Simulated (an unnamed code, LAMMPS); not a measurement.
**Compressing and expanding amorphous 59Ga2O3-41P2O5 (mol %) (128 atoms)**

Aim: relax amorphous 59Ga2O3-41P2O5 (mol %) (128 atoms), then change its volume to read the bulk modulus from the stress.

Program: the unnamed code. Level of theory: Kohn-Sham DFT, PBE, PAW (set soft_1), plane waves. Results are calculated unless marked as measured.

## 1. The starting structure

The cell holds 128 atoms: 26 Ga, 18 P and 84 O. Cell: a = 11.458 Å, b = 11.458 Å, c = 11.458 Å, α = 90.0°, β = 90.0°, γ = 90.0°. 128 atoms (26 Fe, 18 P, 84 O) placed at random at 3.33 g/cm³, melted at 5000 K for 10 ps at fixed volume with the Morse and Coulomb pair potential with partial charges (Pedone, Malavasi, Menziani, Cormack and Segre, J. Phys. Chem. B 110, 11780 (2006)). Quenched from 5000 K to 300 K at 100 K/ps and fixed volume, held 10 ps at zero pressure, then minimised at fixed cell. Then Fe was replaced by Ga and the cell scaled by 1.005 (the potential has no terms for the new elements, so the cell is a start for a DFT relaxation).

What the set-up can't give: The quench rate of 100 K/ps far exceeds what a furnace or splat quench reaches, so expect more defects and frozen-in strain than in a real sample. The network of bonds at the start is that of the classical potential that made the cell, and needn't be the one that DFT or experiment would give. Sampling is at Γ alone.

## 2. Single point at the start

The forces at the start show how far the geometry lies from a minimum of this functional.

input.yaml

```yaml
crystal:
  lattice:
    - [11.45846, 0.0, 0.0]
    - [0.0, 11.45846, 0.0]
    - [0.0, 0.0, 11.45846]
  atoms:
    - { symbol: Ga, position: [0.94636, 0.57109, 0.56067] }
    - { symbol: Ga, position: [0.75142, 0.39916, 0.18327] }
    - { symbol: Ga, position: [0.50589, 0.80942, 0.79156] }
    - { symbol: Ga, position: [0.42987, 0.10167, 0.70808] }
    - { symbol: Ga, position: [0.73535, 0.8971, 0.8342] }
    - { symbol: Ga, position: [0.84889, 0.05031, 0.05133] }
    - { symbol: Ga, position: [0.87766, 0.11891, 0.772] }
    - { symbol: Ga, position: [0.64777, 0.60941, 0.42536] }
    - { symbol: Ga, position: [0.22146, 0.70273, 0.86706] }
    - { symbol: Ga, position: [0.56558, 0.89694, 0.56206] }
    - { symbol: Ga, position: [0.2347, 0.98758, 0.45188] }
    - { symbol: Ga, position: [0.49281, 0.47334, 0.87066] }
    - { symbol: Ga, position: [0.49965, 0.74921, 0.03352] }
    - { symbol: Ga, position: [0.45864, 0.39058, 0.60771] }
    - { symbol: Ga, position: [0.19772, 0.4101, 0.78769] }
    - { symbol: Ga, position: [0.49406, 0.10223, 0.41994] }
    - { symbol: Ga, position: [0.07812, 0.53574, 0.02173] }
    - { symbol: Ga, position: [0.73363, 0.64494, 0.97129] }
    - { symbol: Ga, position: [0.78385, 0.4055, 0.91331] }
    - { symbol: Ga, position: [0.63831, 0.1945, 0.87296] }
    - { symbol: Ga, position: [0.27389, 0.25004, 0.46447] }
    - { symbol: Ga, position: [0.13816, 0.39082, 0.25131] }
    - { symbol: Ga, position: [0.34095, 0.17594, 0.22484] }
    - { symbol: Ga, position: [0.25127, 0.78297, 0.16543] }
    - { symbol: Ga, position: [0.05912, 0.85266, 0.98032] }
    - { symbol: Ga, position: [0.83521, 0.04582, 0.33289] }
    - { symbol: P, position: [0.67781, 0.19594, 0.59536] }
    - { symbol: P, position: [0.22217, 0.52163, 0.49624] }
    - { symbol: P, position: [0.09582, 0.0189, 0.21357] }
    - { symbol: P, position: [0.14475, 0.15242, 0.67487] }
    - { symbol: P, position: [0.35969, 0.51128, 0.12172] }
    - { symbol: P, position: [0.60932, 0.1521, 0.14783] }
    [... 90 atom lines left out ...]
    - { symbol: O, position: [0.56264, 0.49444, 0.69984] }
    - { symbol: O, position: [0.75656, 0.73617, 0.1024] }
    - { symbol: O, position: [0.15572, 0.70876, 0.0337] }
    - { symbol: O, position: [0.58842, 0.12809, 0.01979] }
    - { symbol: O, position: [0.71963, 0.58386, 0.57848] }
    - { symbol: O, position: [0.80189, 0.17189, 0.62964] }
kpoints:
  mp_grid: { grid: [1, 1, 1] }
hamiltonian:
  xc: pbe
  pseudopotentials: { kind: paw, paw: { folder: soft_1 } }
scf:
  occupations: { method: fermi_dirac, width: 0.05 }
output:
  forces: true
```

Launch:

```console
dft run input.yaml --threads 4 --pin off --max-ram 8192MiB --backend cpu --events-out ev --progress --plain --runs-dir out
```

Numbers of over 12 decimals in the logs are rounded to 6 here.

Log:

```text
[...]
Pseudopotentials: kind: paw
Pseudopotential: Ga, paw, valence charge 13, recommended cutoff 420 eV (normal), soft_1/Ga.paw
Pseudopotential: P, paw, valence charge 5, recommended cutoff 420 eV (normal), soft_1/P.paw
Pseudopotential: O, paw, valence charge 6, recommended cutoff 420 eV (normal), soft_1/O.paw
[... 5 lines on functional and potentials left out ...]
Crystal: 128 atoms, lattice volume = 1504.453 Å³
Basis set: ecut = 420 eV, 29423 PW (Γ), exchange–correlation on 160×160×160 points (8 copies of the dense FFT grid, shifted against one another)
Bands: 594, of which v1, the nominal top of the filled ones, is band 466 counted from 1 (465 counted from 0)
Symmetry: 1 space group operations
Space group: P1 (ITA 1), of the structure as read, at distance tolerance 1.1e-4 Å
k-points: 1
[... 7 lines on functional and potentials left out ...]
Initial density: superposition of atomic densities (chi_scale 0.1, normalization cell, long waves 12 % of neutral atoms (reshape's long-wave potential 1.12 eV rms, cloud 1.88 Å wide))
Initial wavefunctions: pseudopotential atomic-orbital guess
[...]
SCF iter   1: F=—  HF=-159713.066095 eV  |F-HF|=—  |Δ(HF+E_count)|=         —  Δρ=1.27e-1  dr2=1.91e2  ethr=3.10e-3  ⟨swp⟩=5.0  Hψ=2466  notcnv=0  defer=118
preconditioner: auto → Resta (q_TF=auto, 2.519 Å⁻¹)  ε∞=3.5  [insulator: Δε(μ)=0.964 eV  Ē_g=18.459 eV  σ=0.050 eV  W_gap=1.00  n_scr=436 (ndim 8)  ℏωp=29.2 eV  f_vac=0.061  D(μ)=0.01/eV (n_scr^D=0)  ε∞_Penn≈3.5]
SCF iter   2: F=—  HF=-159660.771955 eV  |F-HF|=—  |Δ(HF+E_count)|=    5.23e1  Δρ=5.15e-2  dr2=2.81e1  ethr=3.10e-3  ⟨swp⟩=3.0  Hψ=1147  notcnv=0  defer=123
SCF iter   3: F=—  HF=-159651.690070 eV  |F-HF|=—  |Δ(HF+E_count)|=    9.08e0  Δρ=1.84e-2  dr2=4.96e0  ethr=3.02e-3  ⟨swp⟩=4.0  Hψ=1281  notcnv=0  defer=69
automatic band count: iteration 3 solves 540 bands in place of 594: the levels show a gap, and the empty bands left out lie too high to hold charge; the band table lists the bands solved (type scf.n_extra_bands for more)
SCF iter   4: F=—  HF=-159650.602097 eV  |F-HF|=—  |Δ(HF+E_count)|=    1.09e0  Δρ=6.41e-3  dr2=4.81e-1  ethr=5.32e-4  ⟨swp⟩=5.0  Hψ=876  notcnv=0  defer=69
SCF iter   5: F=—  HF=-159650.699715 eV  |F-HF|=—  |Δ(HF+E_count)|=   9.76e-2  Δρ=4.10e-3  dr2=2.08e-1  ethr=5.16e-5  ⟨swp⟩=3.0  Hψ=1061  notcnv=0  defer=69
[...]
SCF iter  13: F=—  HF=-159650.718418 eV  |F-HF|=—  |Δ(HF+E_count)|=   5.30e-7  Δρ=4.30e-6  dr2=2.46e-7  ethr=8.02e-11  ⟨swp⟩=3.0  Hψ=930  notcnv=0  defer=69
SCF iter  14: F=-159650.718418 eV  HF=-159650.718418 eV  |F-HF|=9.49e-9  |Δ(HF+E_count)|=   3.56e-8  Δρ=1.65e-6  dr2=3.96e-8  ethr=1.07e-11  ⟨swp⟩=5.0  Hψ=1729  notcnv=0
SCF 1 converged in 14 iterations: F = -159650.718418 eV  dr2 = 3.96e-8
[...]
SCF converged after 14 iterations
Free energy (F): -159650.718418 eV
Harris-Foulkes:  -159650.718418 eV  (|F-HF|=9.49e-9)
Internal energy: -159650.718417 eV  (E = F + TS)
E sigma→0 (E₀):  -159650.718417 eV
Entropy (-TS):   -0.000001 eV (-0.000 meV/atom)
Fermi energy:    6.595184 eV
--- Per-component energies (eV) ---
[...]
Σ components = -159650.718418   (vs F -159650.718418, Δ=0.00e0)
--- Forces (eV/Å), atoms counted from 1 ---
  atom   1  Ga     1.11354727     0.12651574    -0.94490227
  atom   2  Ga     0.69249175    -1.44402067     0.05147754
  atom   3  Ga    -0.05123936    -0.24296190     0.89520263
  atom   4  Ga    -1.08097385     0.63553981    -0.68215572
[...]
atom 128  O      1.44693010    -0.43193326     0.01422832
  max |Σ_I F_I| component: 1.91e-5 eV/Å
```

Run time: 39 s. Hardware: 4 threads of Arm Neoverse V1, shared host; peak memory 2.4 GiB.

The r.m.s. force at the start is 1.0 eV/Å.

## 3. Cell and atoms relaxed

The cell is relaxed with the atoms, since the starting lattice needn't suit this functional.

input.yaml

```yaml
crystal:
  lattice:
    - [11.45846, 0.0, 0.0]
    - [0.0, 11.45846, 0.0]
    - [0.0, 0.0, 11.45846]
  atoms:
    [... the 128 atom lines of step 2 ...]
kpoints:
  mp_grid: { grid: [1, 1, 1] }
hamiltonian:
  xc: pbe
  pseudopotentials: { kind: paw, paw: { folder: soft_1 } }
scf:
  occupations: { method: fermi_dirac, width: 0.05 }
output:
  forces: true
relax:
  f_tol: 0.05
  max_steps: 150
  cell: {}
```

Log:

```text
[...]
Crystal: 128 atoms, lattice volume = 1504.453 Å³
Basis set: ecut = 420 eV, 29423 PW (Γ), exchange–correlation on 160×160×160 points (8 copies of the dense FFT grid, shifted against one another)
Bands: 594, of which v1, the nominal top of the filled ones, is band 466 counted from 1 (465 counted from 0)
Symmetry: 1 space group operations
[...]
k-points: 1
[...]
SCF iter   1: F=—  HF=-159713.066095 eV  |F-HF|=—  |Δ(HF+E_count)|=         —  Δρ=1.27e-1  dr2=1.91e2  ethr=3.10e-3  ⟨swp⟩=5.0  Hψ=2466  notcnv=0  defer=118
[...]
SCF iter  13: F=—  HF=-159650.718418 eV  |F-HF|=—  |Δ(HF+E_count)|=   6.29e-7  Δρ=4.39e-6  dr2=2.57e-7  ethr=7.45e-11  ⟨swp⟩=2.0  Hψ=933  notcnv=0  defer=123
SCF iter  14: F=-159650.718418 eV  HF=-159650.718418 eV  |F-HF|=1.53e-8  |Δ(HF+E_count)|=   1.40e-8  Δρ=1.40e-6  dr2=3.06e-8  ethr=1.07e-11  ⟨swp⟩=4.0  Hψ=1781  notcnv=0
SCF 1 converged in 14 iterations: F = -159650.718418 eV  dr2 = 3.06e-8
[...]
relax step   1: F+E_penalty+E_count = -159650.71841774 eV  Δ(F+E_penalty+E_count) = +0.000e0 eV  max|allowed force component| = 3.328e0 eV/Å  Δτ_max = 0.0000 Å  P = -0.139 GPa  Ω = 1504.453 Å³  (14 SCF iters, dr2 threshold 1.00e-7 eV, accepted)
[... from here on, the SCF cycles and remarks between the steps are left out ...]
relax step   2: F+E_penalty+E_count = -159656.18860951 eV  Δ(F+E_penalty+E_count) = -5.470e0 eV  max|allowed force component| = 2.379e0 eV/Å  Δτ_max = 0.1946 Å  P = +0.635 GPa  Ω = 1483.396 Å³  energy of the carried Pulay correction = +5.464e-2 eV  (8 SCF iters, dr2 threshold 1.28e-5 eV, accepted)
relax step   3: F+E_penalty+E_count = -159658.81689569 eV  Δ(F+E_penalty+E_count) = -2.628e0 eV  max|allowed force component| = 1.124e0 eV/Å  Δτ_max = 0.1968 Å  P = +0.738 GPa  Ω = 1473.530 Å³  energy of the carried Pulay correction = +8.051e-2 eV  (8 SCF iters, dr2 threshold 1.28e-5 eV, accepted)
relax step   4: F+E_penalty+E_count = -159660.24916051 eV  Δ(F+E_penalty+E_count) = -1.432e0 eV  max|allowed force component| = 1.189e0 eV/Å  Δτ_max = 0.2000 Å  P = +0.516 GPa  Ω = 1487.779 Å³  energy of the carried Pulay correction = +4.321e-2 eV  (9 SCF iters, dr2 threshold 1.28e-5 eV, accepted)
relax step   5: F+E_penalty+E_count = -159660.98102438 eV  Δ(F+E_penalty+E_count) = -7.319e-1 eV  max|allowed force component| = 8.725e-1 eV/Å  Δτ_max = 0.1940 Å  P = -0.229 GPa  Ω = 1505.513 Å³  energy of the carried Pulay correction = -2.730e-3 eV  (8 SCF iters, dr2 threshold 1.28e-5 eV, accepted)
relax step   6: F+E_penalty+E_count = -159661.65283369 eV  Δ(F+E_penalty+E_count) = -6.718e-1 eV  max|allowed force component| = 4.524e-1 eV/Å  Δτ_max = 0.2000 Å  P = -0.053 GPa  Ω = 1515.125 Å³  energy of the carried Pulay correction = -2.740e-2 eV  (8 SCF iters, dr2 threshold 1.28e-5 eV, accepted)
relax step   7: F+E_penalty+E_count = -159662.16327498 eV  Δ(F+E_penalty+E_count) = -5.104e-1 eV  max|allowed force component| = 4.184e-1 eV/Å  Δτ_max = 0.1950 Å  P = -0.138 GPa  Ω = 1527.209 Å³  energy of the carried Pulay correction = -5.819e-2 eV  (8 SCF iters, dr2 threshold 1.28e-5 eV, accepted)
relax step   8: F+E_penalty+E_count = -159662.65500495 eV  Δ(F+E_penalty+E_count) = -4.917e-1 eV  max|allowed force component| = 5.356e-1 eV/Å  Δτ_max = 0.2000 Å  P = +0.015 GPa  Ω = 1535.799 Å³  energy of the carried Pulay correction = -7.994e-2 eV  (8 SCF iters, dr2 threshold 1.09e-5 eV, accepted)
relax step   9: F+E_penalty+E_count = -159662.73942470 eV  Δ(F+E_penalty+E_count) = -8.442e-2 eV  max|allowed force component| = 1.002e0 eV/Å  Δτ_max = 0.1950 Å  P = -0.190 GPa  Ω = 1546.689 Å³  energy of the carried Pulay correction = -1.073e-1 eV  (8 SCF iters, dr2 threshold 1.28e-5 eV, accepted)
relax step  10: F+E_penalty+E_count = -159663.08090080 eV  Δ(F+E_penalty+E_count) = -3.415e-1 eV  max|allowed force component| = 3.916e-1 eV/Å  Δτ_max = 0.2000 Å  P = +0.019 GPa  Ω = 1545.865 Å³  energy of the carried Pulay correction = -1.053e-1 eV  (8 SCF iters, dr2 threshold 1.28e-5 eV, accepted)
relax step  11: F+E_penalty+E_count = -159663.30024716 eV  Δ(F+E_penalty+E_count) = -2.193e-1 eV  max|allowed force component| = 4.673e-1 eV/Å  Δτ_max = 0.1950 Å  P = -0.142 GPa  Ω = 1548.797 Å³  energy of the carried Pulay correction = -1.126e-1 eV  (8 SCF iters, dr2 threshold 9.58e-6 eV, accepted)
relax step  12: F+E_penalty+E_count = -159663.46905360 eV  Δ(F+E_penalty+E_count) = -1.688e-1 eV  max|allowed force component| = 5.770e-1 eV/Å  Δτ_max = 0.2000 Å  P = -0.073 GPa  Ω = 1550.510 Å³  energy of the carried Pulay correction = -1.169e-1 eV  (7 SCF iters, dr2 threshold 1.28e-5 eV, accepted)
relax step  13: F+E_penalty+E_count = -159663.61878164 eV  Δ(F+E_penalty+E_count) = -1.497e-1 eV  max|allowed force component| = 4.422e-1 eV/Å  Δτ_max = 0.2000 Å  P = -0.086 GPa  Ω = 1557.576 Å³  energy of the carried Pulay correction = -1.345e-1 eV  (8 SCF iters, dr2 threshold 1.28e-5 eV, accepted)
[...]
relax step  16: F+E_penalty+E_count = -159664.00049027 eV  Δ(F+E_penalty+E_count) = -2.331e-1 eV  max|allowed force component| = 1.537e-1 eV/Å  Δτ_max = 0.2000 Å  P = -0.035 GPa  Ω = 1568.427 Å³  energy of the carried Pulay correction = -1.614e-1 eV  (8 SCF iters, dr2 threshold 1.28e-5 eV, accepted)
relax step  17: F+E_penalty+E_count = -159664.05813659 eV  Δ(F+E_penalty+E_count) = -5.765e-2 eV  max|allowed force component| = 2.593e-1 eV/Å  Δτ_max = 0.2000 Å  P = -0.079 GPa  Ω = 1568.768 Å³  energy of the carried Pulay correction = -1.623e-1 eV  (9 SCF iters, dr2 threshold 1.48e-6 eV, accepted)
relax step  18: F+E_penalty+E_count = -159664.08917654 eV  Δ(F+E_penalty+E_count) = -3.104e-2 eV  max|allowed force component| = 2.132e-1 eV/Å  Δτ_max = 0.0766 Å  P = +0.025 GPa  Ω = 1567.793 Å³  energy of the carried Pulay correction = -1.598e-1 eV  (7 SCF iters, dr2 threshold 4.20e-6 eV, accepted)
relax step  19: F+E_penalty+E_count = -159664.08100303 eV  Δ(F+E_penalty+E_count) = +8.174e-3 eV  max|allowed force component| = 3.802e-1 eV/Å  Δτ_max = 0.2000 Å  P = +0.239 GPa  Ω = 1558.762 Å³  energy of the carried Pulay correction = -1.375e-1 eV  (9 SCF iters, dr2 threshold 2.84e-6 eV, rejected (line search))
relax step  20: F+E_penalty+E_count = -159664.13359054 eV  Δ(F+E_penalty+E_count) = -4.441e-2 eV  max|allowed force component| = 1.415e-1 eV/Å  Δτ_max = 0.0934 Å  P = -0.148 GPa  Ω = 1567.909 Å³  energy of the carried Pulay correction = -1.601e-1 eV  (13 SCF iters, accepted)
relax step  21: F+E_penalty+E_count = -159664.16434677 eV  Δ(F+E_penalty+E_count) = -3.076e-2 eV  max|allowed force component| = 9.709e-2 eV/Å  Δτ_max = 0.0755 Å  P = +0.056 GPa  Ω = 1563.461 Å³  energy of the carried Pulay correction = -1.491e-1 eV  (8 SCF iters, dr2 threshold 1.25e-6 eV, accepted)
relax step  22: F+E_penalty+E_count = -159664.16074298 eV  Δ(F+E_penalty+E_count) = +3.604e-3 eV  max|allowed force component| = 9.751e-2 eV/Å  Δτ_max = 0.0725 Å  P = -0.018 GPa  Ω = 1564.045 Å³  energy of the carried Pulay correction = -1.506e-1 eV  (9 SCF iters, dr2 threshold 5.89e-7 eV, rejected (line search))
relax step  23: F+E_penalty+E_count = -159664.16966166 eV  Δ(F+E_penalty+E_count) = -5.315e-3 eV  max|allowed force component| = 3.255e-2 eV/Å  Δτ_max = 0.0362 Å  P = -0.016 GPa  Ω = 1563.871 Å³  energy of the carried Pulay correction = -1.501e-1 eV  (11 SCF iters, accepted)
relax step  24: F+E_penalty+E_count = -159664.51529427 eV  Δ(F+E_penalty+E_count) = -3.456e-1 eV  max|allowed force component| = 3.406e-2 eV/Å  Δτ_max = 0.0000 Å  P = +0.347 GPa  Ω = 1563.871 Å³  stress off target by 6.78e-1 GPa  SCF on the basis re-selected at this cell (its energy is not comparable with the rows above)  (9 SCF iters)
relax step  25: F+E_penalty+E_count = -159664.49343827 eV  Δ(F+E_penalty+E_count) = +2.186e-2 eV  max|allowed force component| = 1.723e-1 eV/Å  Δτ_max = 0.0750 Å  P = -0.113 GPa  Ω = 1576.415 Å³  energy of the carried Pulay correction = -3.329e-2 eV  (9 SCF iters, dr2 threshold 1.15e-6 eV, accepted)
relax step  26: F+E_penalty+E_count = -159664.51864807 eV  Δ(F+E_penalty+E_count) = -2.521e-2 eV  max|allowed force component| = 7.409e-2 eV/Å  Δτ_max = 0.0357 Å  P = -0.051 GPa  Ω = 1572.599 Å³  energy of the carried Pulay correction = -2.291e-2 eV  (7 SCF iters, dr2 threshold 1.85e-6 eV, accepted)
relax step  27: F+E_penalty+E_count = -159664.52550340 eV  Δ(F+E_penalty+E_count) = -6.855e-3 eV  max|allowed force component| = 6.679e-2 eV/Å  Δτ_max = 0.0084 Å  P = +0.074 GPa  Ω = 1570.598 Å³  energy of the carried Pulay correction = -1.758e-2 eV  (8 SCF iters, dr2 threshold 3.43e-7 eV, accepted)
relax step  28: F+E_penalty+E_count = -159664.47566074 eV  Δ(F+E_penalty+E_count) = +4.984e-2 eV  max|allowed force component| = 2.061e-1 eV/Å  Δτ_max = 0.1668 Å  P = +0.051 GPa  Ω = 1574.875 Å³  energy of the carried Pulay correction = -2.904e-2 eV  (10 SCF iters, dr2 threshold 2.79e-7 eV, rejected (line search))
relax step  29: F+E_penalty+E_count = -159664.52234133 eV  Δ(F+E_penalty+E_count) = +3.162e-3 eV  max|allowed force component| = 2.980e-2 eV/Å  Δτ_max = 0.0277 Å  P = +0.005 GPa  Ω = 1572.896 Å³  energy of the carried Pulay correction = -2.371e-2 eV  (13 SCF iters, accepted)
relax step  30: F+E_penalty+E_count = -159664.55020172 eV  Δ(F+E_penalty+E_count) = -2.786e-2 eV  max|allowed force component| = 2.992e-2 eV/Å  Δτ_max = 0.0000 Å  P = +0.012 GPa  Ω = 1572.896 Å³  stress off target by 4.88e-2 GPa  SCF on the basis re-selected at this cell (its energy is not comparable with the rows above)  (6 SCF iters)
[...]
SCF converged after 6 iterations
Free energy (F): -159664.550202 eV
[...]
Internal energy: -159664.550202 eV  (E = F + TS)
E sigma→0 (E₀):  -159664.550202 eV
Fermi energy:    6.028470 eV
[...]
Σ components = -159664.550202   (vs F -159664.550202, Δ=0.00e0)
--- Forces (eV/Å), atoms counted from 1 ---
  atom   1  Ga    -0.00002172    -0.00385999     0.00225712
  atom   2  Ga    -0.01546740     0.01939175    -0.00773036
  atom   3  Ga    -0.00932369     0.00455713    -0.00247094
  atom   4  Ga    -0.00113204    -0.00027177     0.00932298
[...]
atom 128  O     -0.00810355    -0.00371964    -0.00379533
  max |Σ_I F_I| component: 8.78e-6 eV/Å
--- Stress (GPa, compression-positive) ---
        0.048689      -0.001573      -0.001546
       -0.001573       0.004222      -0.025827
       -0.001545      -0.025828      -0.016233
  P = ⅓ Tr σ = 0.0122 GPa (0.122 kbar)
--- Relaxed structure (28 steps of the walk, 25 accepted, 2 SCFs on fresh bases) ---
  F+E_penalty+E_count = -159664.55020172 eV   max|allowed force component| = 2.992e-2 eV/Å   (the final SCF, on the basis selected at the relaxed cell)
  cell:  # Å, volume = 1572.8965 Å³
    - [12.134551, -0.102587, -0.078437]
    - [-0.102587, 11.513065, -0.373757]
    - [-0.078437, -0.373757, 11.272160]
  atoms:
    - { symbol: Ga, position: [0.937339, 0.582214, 0.531686] }
    - { symbol: Ga, position: [0.786732, 0.392384, 0.155163] }
    - { symbol: Ga, position: [0.507980, 0.828901, 0.760509] }
    - { symbol: Ga, position: [0.370308, 0.103473, 0.689396] }
[...]
- { symbol: O, position: [0.767936, 0.175377, 0.633523] }
```

The job ended after 18 min (4 threads; peak memory 2.6 GiB).

The relaxation converged after 28 steps, with a largest force component of 0.030 eV/Å.

(Continued in part 2 of 2.)

[Logs are printed without paths, hosts, clocks, repeated set-up lines and the standing remarks that a program may print on its own settings, such as how far it seeks lower states.]

[Hosts, paths, dates, database ids (printed as entryN), source tags and the programs' standing remarks are cut or masked in the printed files.]
